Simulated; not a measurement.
# Quasi-harmonic thermodynamics of YTe (Fm-3m)

Wanted: α(T), C_P(T) and B(T) of YTe in the quasi-harmonic approximation.

Program: an electronic-structure code. Level of theory: DFT LDA, scalar-relativistic, plane waves, PAW. Results are calculated unless marked as measured.

This is a report of a sequence of runs, with most program output left out.

The database entry behind the starting cell differs from later determinations by our own check (0.1 to 0.3 % short, probably kX units), so it need not match the best structure at ambient conditions.

## Step 1: The structure

It takes space group Fm-3m (No. 225, cubic). The conventional cell has a = 6.080 Å, b = 6.080 Å, c = 6.080 Å, α = 90.00°, β = 90.00°, γ = 90.00°. Y has 6 Te at 3.04 Å nearest. Nearest to Te lie 6 Y at 3.04 Å. Farther neighbours and most contacts between anions are not listed.

## Step 2: Probe on a coarse mesh

A cheap single point shows whether the cell is a metal or an insulator and how far it is from rest; that sets the k-mesh and the occupations of what follows.

input.yaml

```yaml
crystal:
  lattice:
    - [0.0, 3.04, 3.04]
    - [3.04, 0.0, 3.04]
    - [3.04, 3.04, 0.0]
  atoms:
    - { symbol: "Y", position: [0.5, 0.5, 0.5] }
    - { symbol: Te, position: [0.0, 0.0, 0.0] }
kpoints:
  mp_grid: { grid: [6, 6, 6] }
hamiltonian:
  xc: lda
scf:
  occupations: { method: gaussian, width: 0.1 }
output:
  forces: true
  stress: true
  eigenvalues: true
```

Run with:

```
$ dft run input.yaml --threads 4 --pin off --max-ram 8192MiB --backend cpu --events-out ev --progress --plain --runs-dir out
```

Elapsed: 0.35 s, on 4 threads of Intel Xeon Platinum 8488C (Sapphire Rapids), shared host; peak memory 0.35 GiB; 0.9 s of CPU time.

Numbers from this step:

* pressure: -1.757 GPa
* volume per atom: 28.09 Å³
* gap on the k-mesh: 0 eV

The start is under -1.8 GPa at this level and looks like a metal on this mesh.

## Step 3: Relaxation

The vibrations must be taken about the equilibrium of this functional, not about the starting cell, so the structure is relaxed.

input.yaml, the sections that differ from step 2:

```yaml
kpoints:
  mp_grid: { grid: [12, 12, 12] }
output:
  forces: true
  stress: true
  eigenvalues: true
  write_density: true
  write_potential: true
  elf: true
  volumetric_format: npy
relax:
  adjacent_minimum: "off"
  f_tol: 0.005
  max_steps: 80
  cell: { stress_tol: 0.05 }
# crystal, hamiltonian, scf: as in step 2
```

It took 3.8 s on 4 threads; peak memory 0.48 GiB; 13 s of CPU time.

Relaxation path:

```csv
step,energy less that of the first step (eV),largest force component (eV/Å),pressure (GPa),volume (Å³)
1,0.0000,0.0000,-1.81,56.19
2,-0.0005,0.0000,1.97,53.38
3,-0.0085,0.0000,-0.08,54.81
4,-0.0085,0.0000,0.00,54.75
5*,-0.0083,0.0000,0.00,54.75
```

Relaxation steps marked * repeat the geometry before them on a plane-wave basis chosen anew for their cell, so energy and pressure can jump there.

The run keeps the 48 symmetry operations that it works with, so distortions that break them were not tested.

```csv
"conventional cell, symmetrised",before,after,change
a (Å),6.080,6.028,-0.9 %
b (Å),6.080,6.028,-0.9 %
c (Å),6.080,6.028,-0.9 %
volume (Å³/atom),28.09,27.38,-2.6 %
```

The relaxed structure:

```cif
data_structure
_symmetry_space_group_name_H-M 'P 1'
_symmetry_Int_Tables_number 1
_cell_length_a 4.2622
_cell_length_b 4.2622
_cell_length_c 4.2622
_cell_angle_alpha 60.000
_cell_angle_beta 60.000
_cell_angle_gamma 60.000
_cell_volume 54.75
loop_
_atom_site_label
_atom_site_type_symbol
_atom_site_fract_x
_atom_site_fract_y
_atom_site_fract_z
_atom_site_occupancy
Y1 Y 0.50000 0.50000 0.50000 1
Te2 Te 0.00000 0.00000 0.00000 1
```

This step gave:

- pressure: -0.003777 GPa
- volume per atom: 27.38 Å³

ELF in the ac plane of the conventional cell at fractional y = 0.000, with atoms of Y and Te within 0.2 Å of it. It is the smooth field of the valence electrons, not physical close to the nuclei.

Ten even steps from '0' (0.04) to '9' (0.82), each cell a mean:
```
01574289799426630
34673159997226753
66763014552015776
66542112221113566
22112456666531122
53113677667751024
98514764335761279
79724751003662599
69824751003662597
99614752114762499
87313775556751158
21112577777641012
44322234444322334
77752111221114677
56773136875115765
13674179998326641
01574289679526630
```
Columns run along a (6.0 Å), rows up along c (6.0 Å), edges of the conventional cell, whose origin can differ from the input's. Atoms in or near the plane, at fractional coordinates: Y at (0.50, 0.00), Y at (0.00, 0.50), Te at (0.00, 0.00), Te at (0.50, 0.50).

Valence density in the ac plane of the conventional cell at fractional y = 0.000, with atoms of Y and Te within 0.2 Å of it. It is the smooth field of the valence electrons, not physical close to the nuclei.

Ten steps, logarithmic in the rise over the least value, from '_' (0 e/Å³) to '@' (15 e/Å³), each cell a mean:
```
@@##==::....==******++--....--**@@
**++--..__..--++**++==..__..::==**
--::::..____..::----..______..::--
::....________......__________....
....________..........__________..
--::..____..::::----::..______..--
++++--..__..--++****==::..__..==++
****==....::==##@@%%**--....--++**
****==::..::++%%@@@@**--....--****
**++--....::--**%%##++::....::++**
==--::____..::--++==--::..__..--==
::..________..::::::....______....
....__________......____________..
::::..________..::....______....::
==--::..____::--====--..__..::--==
%%**--::....--++****++::....::++##
@@%%==::..::==******++--..::--**@@
```
Columns run along a (6.0 Å), rows up along c (6.0 Å), edges of the conventional cell, whose origin can differ from the input's. Atoms in or near the plane, at fractional coordinates: Y at (0.50, 0.00), Y at (0.00, 0.50), Te at (0.00, 0.00), Te at (0.50, 0.50).

Electrostatic potential energy in the ac plane of the conventional cell at fractional y = 0.000, with atoms of Y and Te within 0.2 Å of it. With pseudopotentials it is smooth inside the atoms' cores, unlike the true potential.

Values in eV, 9 rows by 16 columns, each cell a mean:
```
 35  10  -4   8   9   1 -22 -41 -43 -33  -8   7  10   1  -2  27
  0   3  10  13  13  10   6   0  -2   3   8  12  13  12   6   1
  4   7  10  13  14  12   9   6   4   8  11  13  13  12   9   5
-35 -24  -3   8  11   4  -4  12  18   1  -1   9  10   3 -15 -32
-49 -42 -15   5   8  -2   5  51  56  27  -6   6   8  -3 -32 -48
-24 -14   2  10  12   7  -2   0   3  -3   3  11  11   6  -6 -21
  7   9  11  13  14  13  11   8   8   9  12  13  14  12  10   8
 -2  -1   7  12  12   8   1 -10 -12  -4   6  11  12  10   2  -2
 48  20  -5   6   8  -2 -28 -46 -47 -39 -13   6   9  -1   2  42
```
Columns run along a (6.0 Å; values clipped at the 3rd and 97th percentile), rows up along c (6.0 Å), edges of the conventional cell, whose origin can differ from the input's. Atoms in or near the plane, at fractional coordinates: Y at (0.50, 0.00), Y at (0.00, 0.50), Te at (0.00, 0.00), Te at (0.50, 0.50).

The relaxation ends with a pressure of 0.00 GPa.

## Step 4: Other settings for the ground state

One run with other settings shows how much the ground state depends on them.

This step: DFT LDA, scalar-relativistic, plane waves, PAW; settings changed.

input.yaml, the sections that differ from step 3:

```yaml
output:
  forces: true
  eigenvalues: true
  stress: true
accuracy: low
# crystal, kpoints, hamiltonian, scf, relax: as in step 3
```

Run time: 4.5 s. Hardware: 4 threads; peak memory 0.47 GiB; 13 s of CPU time.

The run finished with changed settings (accuracy = "low"); it serves as a test.

## Step 5: Relaxing to small residual forces and stress

The thresholds are tightened for a last relaxation ahead of the phonons, and where mesh or smearing change with them the cell follows.

This step: DFT LDA, scalar-relativistic, plane waves, PAW.

input.yaml

```yaml
crystal:
  lattice:
    - [0.0, 3.0138617712, 3.0138617712]
    - [3.0138617712, 0.0, 3.0138617712]
    - [3.0138617712, 3.0138617712, 0.0]
  atoms:
    - { symbol: "Y", position: [0.5, 0.5, 0.5] }
    - { symbol: Te, position: [0.0, 0.0, 0.0] }
kpoints:
  mp_grid: { grid: [12, 12, 12] }
hamiltonian:
  xc: lda
scf:
  occupations: { method: methfessel_paxton, width: 0.15 }
output:
  forces: true
  stress: true
  eigenvalues: true
relax:
  adjacent_minimum: "off"
  f_tol: 0.001
  max_steps: 60
  cell: { stress_tol: 0.01 }
```

Elapsed: 3.1 s, on 4 threads; peak memory 0.49 GiB; 11 s of CPU time.

Little changed from the start: no atom moved by 0.005 Å and no cell edge by 0.1 %.

This step gave:

```yaml
pressure: -8.97e-6 GPa
volume_per_atom: 27.37 Å³
```

The residual pressure is -9.0e-6 GPa, small enough for phonons.

## Step 6: Phonons on strained cells

Thermal expansion follows from how the free energy of the vibrations (and of the electrons in a metal) changes with strain, so the program makes strained cells, their phonons and a fit in one run.

input.yaml, the sections that differ from step 5:

```yaml
crystal:
  lattice:
    - [0.0, 3.0136129451, 3.0136129451]
    - [3.0136129451, 0.0, 3.0136129451]
    - [3.0136129451, 3.0136129451, 0.0]
  atoms:
    - { symbol: "Y", position: [0.5, 0.5, 0.5] }
    - { symbol: Te, position: [0.0, 0.0, 0.0] }
output:
  eigenvalues: true
phonons:
  method: dfpt
  qmesh: [2, 2, 2]
  temperatures: { t_max: 800.0, t_step: 50 }
  thermal_expansion: {}
# kpoints, hamiltonian, scf: as in step 5
# relax: removed
```

Elapsed: 73 s, on 4 threads; peak memory 1.7 GiB.

The run ended with an error.

The program's message: “vibrations stand at or below zero in cell 4 (0.375 modes a cell, the lowest at -13.7 cm⁻¹): the crystal is at no minimum there, or its k-points are too few: type the crystal that it becomes, another p …”

## Step 7: Phonons of the refused cell

The study refused this cell, so its phonons are run alone to see which modes are imaginary.

input.yaml, the sections that differ from step 6:

```yaml
phonons:
  method: dfpt
  qmesh: [2, 2, 2]
  temperatures: { t_max: 1000, t_step: 50 }
  qpath:
    path:
      - [[0.0, 0.0, 0.0], [0.5, 0.0, 0.5], [0.625, 0.25, 0.625]]
      - [[0.375, 0.375, 0.75], [0.0, 0.0, 0.0], [0.5, 0.5, 0.5], [0.5, 0.25, 0.75], [0.5, 0.0, 0.5]]
    npoints: 10
# crystal, kpoints, hamiltonian, scf, output: as in step 6
```

The job ended after 40 s (4 threads; peak memory 1.5 GiB; 2.5 min of CPU time).

Numbers from this step:

| Item | Value |
| --- | --- |
| Γ frequencies | 0, 0, 0, 183.5, 183.5, 183.5 cm⁻¹ (negative: imaginary) |
| lowest frequency on the path | -15.71 cm⁻¹ |
| point group | m-3m |
| highest frequency | 183.5 cm⁻¹ |

No LO-TO term. The phonon branches at the labelled points (cm⁻¹):

```csv
point,branch 1,branch 2,branch 3,branch 4,branch 5,branch 6
Γ,0,0,0,184,184,184
halfway,19,19,125,128,181,181
X,-14,35,35,179,181,181
halfway,-14,47,49,177,177,179
U,-16,71,75,165,167,178
jump to K,-16,71,75,165,167,178
halfway,-3,94,100,148,152,180
Γ,0,0,0,184,184,184
halfway,62,69,69,165,168,168
L,93,125,125,129,129,140
halfway,57,73,124,129,163,167
W,13,13,126,132,179,179
halfway,-14,30,75,167,179,180
X,-14,35,35,179,181,181
```

The phonon density of states has structure finer than the step of the table below, so its rows give means over 10 cm⁻¹, whole bins alone (the curve runs from -15 to 183 cm⁻¹). Peaks (cm⁻¹: height): 119.0: 0.0403, 179.0: 0.160.

Tetrahedra on 18 18 18, mean over bins of 2 cm⁻¹. The phonon density of states by wavenumber; means over each step:

```csv
wavenumber (cm⁻¹),phonon density of states (1/cm⁻¹/cell)
-10,0.00250
0,0.00546
10,0.0116
20,0.0207
30,0.0276
40,0.0272
50,0.0248
60,0.0244
70,0.0244
80,0.0246
90,0.0246
100,0.0260
110,0.0262
120,0.0291
130,0.0231
140,0.0380
150,0.0388
160,0.0470
170,0.0699
```

No LO-TO term. The modes at Γ (shares of kinetic energy by element, %):

```csv
mode,frequency (cm⁻¹),symmetry,Y %,Te %
1,0.0,T1u,41,59
2,0.0,T1u,41,59
3,0.0,T1u,41,59
4,183.5,T1u,59,41
5,183.5,T1u,59,41
6,183.5,T1u,59,41
```

Displacements in mode 4 (183.5 cm⁻¹), the largest set to 1:
```
Y1   0.00  0.12  1.00
Te2  0.00 -0.09 -0.70
```

Lowest modes at the softest wavevector of the mesh; phase exp(i q.(R + tau)). Modes at q = (0.500, 0.500, 0.000), with each element's share of the kinetic energy (negative means imaginary):

```csv
mode,frequency (cm⁻¹),Y %,Te %
1,-13.7,53,47
2,35.4,44,56
3,35.4,44,56
4,178.8,47,53
5,180.9,56,44
6,180.9,56,44
```

Displacements in mode 1 (-13.7 cm⁻¹), the largest set to 1, in the home cell:
```
Y1   0.00  0.00 -1.00
Te2  0.00  0.00 -0.79
```

Displacements in mode 5 (180.9 cm⁻¹), the largest set to 1, in the home cell:
```
Y1  -1.00  0.00  0.00
Te2 -0.74  0.00  0.00
```

The modes has structure finer than the step of the table below, so its rows give means over 5 cm⁻¹, whole bins alone (the curve runs from -25.7 to 199 cm⁻¹). Peaks (cm⁻¹: height): Te 32.2: 0.0188, 108.5: 0.0188, 132.6: 0.0386, 142.5: 0.0302, 152.3: 0.0304, 160.8: 0.0316, 177.8: 0.0673; Y 78.9: 0.0212, 108.5: 0.0255, 119.8: 0.0294, 143.9: 0.0230, 152.3: 0.0261, 160.8: 0.0294, 177.8: 0.0686.

Phonopy on the run's constants, 17x17x17 mesh, Gaussian sigma 2.0 cm⁻¹. Modes against wavenumber; means over each step; values in 1/cm⁻¹/cell:

```csv
wavenumber (cm⁻¹),Te,Y
-20,2.0e-4,2.3e-4
-15,0.00209,0.00243
-10,0.00155,0.00178
-5,0.00109,0.00123
0,0.00130,0.00138
5,0.00400,0.00420
10,0.00645,0.00677
15,0.00841,0.00816
20,0.00967,0.00900
25,0.0102,0.0105
30,0.0163,0.0164
35,0.0158,0.0146
40,0.00962,0.00957
45,0.0145,0.0154
50,0.0142,0.0140
55,0.00855,0.00912
60,0.0120,0.0137
65,0.0144,0.0150
70,0.00954,0.0113
75,0.00923,0.0111
80,0.0154,0.0185
85,0.00830,0.00967
90,0.0102,0.0145
95,0.0142,0.0159
100,0.00857,0.0124
105,0.00999,0.0150
110,0.0150,0.0200
115,0.00525,0.00967
120,0.0148,0.0252
125,0.00692,0.00742
130,0.0219,0.00820
135,0.0256,0.0126
140,0.0195,0.0115
145,0.0228,0.0176
150,0.0204,0.0162
155,0.0217,0.0194
160,0.0262,0.0240
165,0.0263,0.0252
170,0.0344,0.0338
175,0.0536,0.0536
180,0.0457,0.0484
185,0.00478,0.00570
190,3.1e-5,4.2e-5
195,0,0
```

The lowest solved frequency is -13.7 cm⁻¹, so the cell is unstable here and gives no valid free energy.

## Step 8: Summary of results

```yaml
lowest_frequency_at_the_solved_wavevectors: -13.7 cm⁻¹
```

What this shows: With imaginary harmonic modes at the relaxed cell the quasi-harmonic free energy is undefined, so no expansion is obtained for this phase at this level. The softest solved mode is 14i cm⁻¹ at q = (0, -0.5, -0.5), and 1 of 3 solved wavevectors carry a mode beyond 8i cm⁻¹. The starting cell comes from a crystallographic database, so the instability may belong to the level of theory or to the 0 K harmonic picture and not to the crystal. The q-mesh is coarse, so only a few wavevectors were solved. In a metal soft modes also hang on the k-mesh and the smearing, which were not converged here. The program warned that a few bands missed the eigensolver's threshold in at least one of the runs. The PAW files were made for PBE and are used here under another functional, for which the program regenerates the frozen cores.

[Logs are printed without paths, hosts, clocks, repeated set-up lines and the standing remarks that a program may print on its own settings, such as how far it seeks lower states.]

[Hosts, paths, dates, database ids (printed as entryN), source tags and the programs' standing remarks are cut or masked in the printed files.]

[A step with changed settings may run another functional than the one named; its input shows which.]

[Pressures of single members of a volume series are the stress at the run's cutoff; with an incomplete basis they can lie off −dE/dV of the same runs, and they are not shown converged.]
